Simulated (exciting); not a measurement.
# Core excitons at the Pb L₃ edge of HfPbO3

How far do the exchange and direct terms reshape the Pb L₃ edge of HfPbO3?

Calculated with exciting sodium; X-ray absorption, core-level Bethe-Salpeter equation, exchange and statically screened direct term, Tamm-Dancoff, all-electron LAPW+lo LDA.

**1. Starting point**

Symmetry: Pm-3m, No. 221, cubic system. The conventional cell has a = 4.155 Å, b = 4.155 Å, c = 4.155 Å, α = 90.00°, β = 90.00°, γ = 90.00°. Nearest to Pb lie 12 O at 2.94 Å. Nearest to Hf lie 6 O at 2.08 Å. Nearest to O lie 2 Hf at 2.08 Å. Farther neighbours and most contacts between anions are not listed.

As a file:

```cif
data_structure
_symmetry_space_group_name_H-M 'Pm-3m'
_symmetry_Int_Tables_number 221
_cell_length_a 4.1555
_cell_length_b 4.1555
_cell_length_c 4.1555
_cell_angle_alpha 90.000
_cell_angle_beta 90.000
_cell_angle_gamma 90.000
_cell_volume 71.76
loop_
_atom_site_label
_atom_site_type_symbol
_atom_site_symmetry_multiplicity
_atom_site_Wyckoff_symbol
_atom_site_fract_x
_atom_site_fract_y
_atom_site_fract_z
_atom_site_occupancy
Pb1 Pb 1 a 0.00000 0.00000 0.00000 1
Hf1 Hf 1 b 0.50000 0.50000 0.50000 1
O1 O 3 c 0.50000 0.50000 0.00000 1
```

Differences between curves are given as r.m.s. difference over r.m.s. height.

**2. The self-consistent potential**

The species files are the program's own, with muffin-tin radii set in the input.

The input, input.xml:

```
<input>
  <title>HfPbO3</title>
  <structure speciespath="." autormt="false" epslat="1.0e-5">
    <crystal>
      <basevect>7.8527210046 0.0000000000 0.0000000000</basevect>
      <basevect>0.0000000000 7.8527210046 0.0000000000</basevect>
      <basevect>0.0000000000 0.0000000000 7.8527210046</basevect>
    </crystal>
    <species speciesfile="Pb.xml" rmt="2.300">
      <atom coord="0.0000000000 0.0000000000 0.0000000000"/>
    </species>
    <species speciesfile="Hf.xml" rmt="2.208">
      <atom coord="0.5000000000 0.5000000000 0.5000000000"/>
    </species>
    <species speciesfile="O.xml" rmt="1.601">
      <atom coord="0.5000000000 0.5000000000 0.0000000000"/>
      <atom coord="0.5000000000 0.0000000000 0.5000000000"/>
      <atom coord="0.0000000000 0.5000000000 0.5000000000"/>
    </species>
  </structure>
  <groundstate do="fromscratch" xctype="LDA_PW" ngridk="4 4 4" rgkmax="7" gmaxvr="14" nempty="8" swidth="0.001" maxscl="100" epsengy="1e-5"/>
</input>
```

Command:

```console
OMP_NUM_THREADS=1 mpirun -n 2 exciting
```

Log:

```text
EXCITING SODIUM started
********************************************************************************
* Ground-state run starting from atomic densities                              *
********************************************************************************
+ Starting initialization                                                      +
 Lattice vectors (cartesian) :
      7.8527210046      0.0000000000      0.0000000000
      0.0000000000      7.8527210046      0.0000000000
      0.0000000000      0.0000000000      7.8527210046
 Reciprocal lattice vectors (cartesian) :
      0.8001284273      0.0000000000      0.0000000000
      0.0000000000      0.8001284273      0.0000000000
      0.0000000000      0.0000000000      0.8001284273
 Unit cell volume                           :     484.2398246991
 Brillouin zone volume                      :       0.5122466199
 Species :    1 (Pb)
     parameters loaded from                 :    Pb.xml
     name                                   :    lead
     nuclear charge                         :     -82.00000000
     electronic charge                      :      82.00000000
     atomic mass                            :  377702.49410000
     muffin-tin radius                      :       2.30000000
     # of radial points in muffin-tin       :     600
     atomic positions (lattice) :
       1 :   0.00000000  0.00000000  0.00000000
 Species :    2 (Hf)
     parameters loaded from                 :    Hf.xml
     name                                   :    hafnium
     nuclear charge                         :     -72.00000000
     electronic charge                      :      72.00000000
     atomic mass                            :  325367.36570000
     muffin-tin radius                      :       2.20800000
     # of radial points in muffin-tin       :     600
     atomic positions (lattice) :
       1 :   0.50000000  0.50000000  0.50000000
 Species :    3 (O)
     parameters loaded from                 :    O.xml
     name                                   :    oxygen
     nuclear charge                         :      -8.00000000
     electronic charge                      :       8.00000000
     atomic mass                            :   29165.12203000
     muffin-tin radius                      :       1.60100000
     # of radial points in muffin-tin       :     250
     atomic positions (lattice) :
       1 :   0.50000000  0.50000000  0.00000000
       2 :   0.50000000  0.00000000  0.50000000
       3 :   0.00000000  0.50000000  0.50000000
 Total number of atoms per unit cell        :       5
 Spin treatment                             :    spin-unpolarised
 Number of Bravais lattice symmetries       :      48
 Number of crystal symmetries               :      48
 k-point grid                               :       4    4    4
 Total number of k-points                   :      10
 k-point set is reduced with crystal symmetries
 R^MT_min * |G+k|_max (rgkmax)              :       7.00000000
 Species with R^MT_min                      :       3 (O)
 Maximum |G+k| for APW functions            :       4.37226733
 Maximum |G| for potential and density      :      14.00000000
 G-vector grid sizes                        :      36    36    36
 Total number of G-vectors                  :   22575
 Maximum angular momentum used for
     APW functions                          :       8
     computing H and O matrix elements      :       8
     potential and density                  :       8
     inner part of muffin-tin               :       2
 Total nuclear charge                       :    -178.00000000
 Total electronic charge                    :     178.00000000
 Total core charge                          :     120.00000000
 Total valence charge                       :      58.00000000
 Number of empty states                     :       8
 Total number of valence states             :      38
 Maximum Hamiltonian size                   :     745
 Maximum number of plane-waves              :     692
 Total number of local-orbitals             :      53
 Exchange-correlation type                  :       3
     Perdew-Wang, Phys. Rev. B 45, 13244 (1992)
 Smearing scheme                            :    Gaussian
 Smearing width                             :       0.00100000
 Using multisecant Broyden potential mixing
+ Ending initialization                                                        +
********************************************************************************
* Groundstate module started                                                   *
********************************************************************************
 Output level for this task is set to normal
+ Self-consistent loop started                                                 +
 Density and potential initialised from atomic data
+ SCF iteration number :    1                                                  +
 Total energy                               :    -36204.89416557
 _______________________________________________________________
 Fermi energy                               :         0.22851591
 Kinetic energy                             :     41470.72181590
 Coulomb energy                             :    -76970.90440746
 Exchange energy                            :      -686.93777491
 Correlation energy                         :       -17.77379910
 DOS at Fermi energy (states/Ha/cell)       :         0.00000000
 Electron charges :
     core                                   :       120.00000000
     core leakage                           :         0.01263878
     valence                                :        58.00000000
     interstitial                           :         7.51567265
     charge in muffin-tin spheres :
                  atom     1    Pb          :        78.66959387
                  atom     2    Hf          :        68.50420726
                  atom     3     O          :         7.77017541
                  atom     4     O          :         7.77017541
                  atom     5     O          :         7.77017541
     total charge in muffin-tins            :       170.48432735
     total charge                           :       178.00000000
 Estimated fundamental gap                  :         0.17196350
        valence-band maximum at    3      0.5000  0.0000  0.0000
     conduction-band minimum at    3      0.5000  0.0000  0.0000
[... further iterations ...]
| Convergence targets achieved. Performing final SCF iteration                 +
 Total energy                               :    -36230.90479077
 _______________________________________________________________
 Fermi energy                               :         0.25670457
 Kinetic energy                             :     41446.87027457
 Coulomb energy                             :    -76973.74496131
 Exchange energy                            :      -686.29046319
 Correlation energy                         :       -17.73964084
 DOS at Fermi energy (states/Ha/cell)       :         0.00000000
 Electron charges :
     core                                   :       120.00000000
     core leakage                           :         0.01233133
     valence                                :        58.00000000
     interstitial                           :         8.70119177
     charge in muffin-tin spheres :
                  atom     1    Pb          :        78.95080870
                  atom     2    Hf          :        68.91145865
                  atom     3     O          :         7.14551363
                  atom     4     O          :         7.14551363
                  atom     5     O          :         7.14551363
     total charge in muffin-tins            :       169.29880823
     total charge                           :       178.00000000
 Estimated fundamental gap                  :         0.08413838
        valence-band maximum at    6      0.5000  0.5000  0.0000
     conduction-band minimum at    3      0.5000  0.0000  0.0000
+ Self-consistent loop stopped                                                 +
 STATE.OUT is written
********************************************************************************
* Groundstate module stopped                                                   *
********************************************************************************
 Total time spent (seconds)                 :       259.75
- CAUTION! Warnings have been written in file WARNING.OUT !                    -
| EXCITING SODIUM stopped                                                      =
```

The job ended after 4.4 min (2 MPI ranks of Intel Xeon at 2.50GHz (Skylake/Cascade Lake), shared host).

The warnings file holds hints only, no warning.

The mesh shows a gap of 2.29 eV. Core levels (Dirac, from the valence top):

| atom | level | energy (eV) |
| --- | --- | --- |
| Pb | 3s1/2 | -3765.3 |
| Pb | 3p1/2 | -3485.0 |
| Pb | 3p3/2 | -2996.9 |
| Pb | 3d3/2 | -2535.2 |
| Pb | 3d5/2 | -2431.3 |
| Pb | 4s1/2 | -847.3 |
| Pb | 4p1/2 | -726.1 |
| Pb | 4p3/2 | -606.4 |
| Pb | 4d3/2 | -408.6 |
| Pb | 4d5/2 | -386.3 |
| Pb | 4f5/2 | -130.0 |
| Pb | 4f7/2 | -125.0 |
| Pb | 5s1/2 | -138.4 |
| Pb | 5p1/2 | -96.8 |
| Pb | 5p3/2 | -74.3 |

**3. A richer basis for the empty states**

Each species file gets more local orbitals, built from u and its energy derivative at 0.15 Ha and u at 0.9 Ha.

input.xml is that of step 2.

The input, SPECIES.xml, added lines:

```
<lo l="L">  <!-- L = 0, 1, 2, and 3 from Cs on -->
  <wf matchingOrder="0" trialEnergy="0.1500" searchE="false"/>
  <wf matchingOrder="1" trialEnergy="0.1500" searchE="false"/>
  <wf matchingOrder="0" trialEnergy="0.9000" searchE="false"/>
</lo>
```

Command:

```console
OMP_NUM_THREADS=1 mpirun -n 2 exciting
```

Log:

```text
EXCITING SODIUM started
********************************************************************************
* Ground-state run starting from atomic densities                              *
********************************************************************************
+ Starting initialization                                                      +
[... lattice and species ...]
 Spin treatment                             :    spin-unpolarised
 Number of Bravais lattice symmetries       :      48
[...]
+ Self-consistent loop stopped                                                 +
 STATE.OUT is written
********************************************************************************
* Groundstate module stopped                                                   *
********************************************************************************
 Total time spent (seconds)                 :       242.73
- CAUTION! Warnings have been written in file WARNING.OUT !                    -
| EXCITING SODIUM stopped                                                      =
[key lines of the parts left out:]
Total energy                               :    -36230.90599462
Fermi energy                               :         0.25692252
```

Run time: 4.1 min. Hardware: 2 MPI ranks.

Against the first ground state the total energy moves by -7 meV an atom and the gap by 0.00 eV.

(Continued in part 2 of 2.)

[Banner, clock and machine lines of the logs are left out without a mark of their own.]

[Logs are printed without paths, hosts, clocks, repeated set-up lines and the standing remarks that a program may print on its own settings, such as how far it seeks lower states.]

[Hosts, paths, dates, database ids (printed as entryN), source tags and the programs' standing remarks are cut or masked in the printed files.]
